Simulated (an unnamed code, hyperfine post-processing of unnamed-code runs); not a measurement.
# Reading the 7Li spectrum of Li2CrCl4

Calculated values: DFT, PBEsol+U, plane-wave PAW, default files (PAW set soft_2), collinear spin, scalar-relativistic (unnamed code), contact and point-dipole shifts scaled to 340 K with Θ = 0 K (a pure Curie law); spin-only moments, above the ordering temperature.

```xyz
14
Lattice="-0.7247 0.0000 7.5609 3.7436 -5.0772 0.0000 3.7436 5.0772 0.0000" Properties=species:S:1:pos:R:3 pbc="T T T"
Cr    0.0000    0.0000    0.0000
Cr   -0.3623    0.0000    3.7804
Cl    3.7436   -2.6637    0.0000
Cl    3.3812   -2.6637    3.7804
Cl    5.5126    0.0000    2.0049
Cl    5.1503    0.0000    5.7853
Cl    3.7436    2.6637    0.0000
Cl    3.3812    2.6637    3.7804
Cl    1.6122    0.0000    1.7756
Cl    1.2499    0.0000    5.5560
Li    1.6906   -2.5386    1.8902
Li    1.3283   -2.5386    5.6707
Li    1.6906    2.5386    1.8902
Li    1.3283    2.5386    5.6707
```

7Li MAS at 9.4 T (155.6 MHz), 20 kHz, 340 K; contact and dipolar shift alone, no orbital or quadrupolar part; lines under 1.5 % of the strongest are left out. Lines of the NMR spectrum (strongest = 100):

| position (ppm) | intensity |
| --- | --- |
| -752.4 | 4.7 |
| -623.8 | 14 |
| -495.2 | 32 |
| -366.7 | 57 |
| -238.1 | 74 |
| -109.5 | 60 |
| 19.0 | 76 |
| 147.6 | 94 |
| 276.2 | 100 |
| 404.8 | 84 |
| 533.3 | 53 |
| 661.9 | 56 |
| 790.5 | 55 |
| 919.1 | 41 |
| 1047.6 | 41 |
| 1176.2 | 54 |
| 1304.8 | 48 |
| 1433.4 | 32 |
| 1561.9 | 16 |
| 1690.5 | 6.7 |
| 1819.1 | 2.3 |

Q: Find the isotropic shifts among the lines and assign them to the Li sites.

Sidebands are spaced by 129 ppm (the spinning rate over the resonance of 155.6 MHz). An isotropic line need not be the tallest: it is the area-weighted centre of its own family of sidebands, and the one that stays put when the rate is changed. Isotropic shifts: 405 ppm for atom 11 and the 3 atoms equivalent to it (4 Cr through links of 89 to 93° (8)), reduced anisotropy 1203 ppm.

Run time: 17 s on 4 threads of Arm Neoverse V2, shared host (unnamed code, SCF and fields at the nuclei, PBEsol+U, spin-polarised, Li2CrCl4, 14 atoms, k-mesh 3×4×4, cutoff 420 eV).

[Logs are printed without paths, hosts, clocks, repeated set-up lines and the standing remarks that a program may print on its own settings, such as how far it seeks lower states.]

[Hosts, paths, dates, database ids (printed as entryN), source tags and the programs' standing remarks are cut or masked in the printed files.]
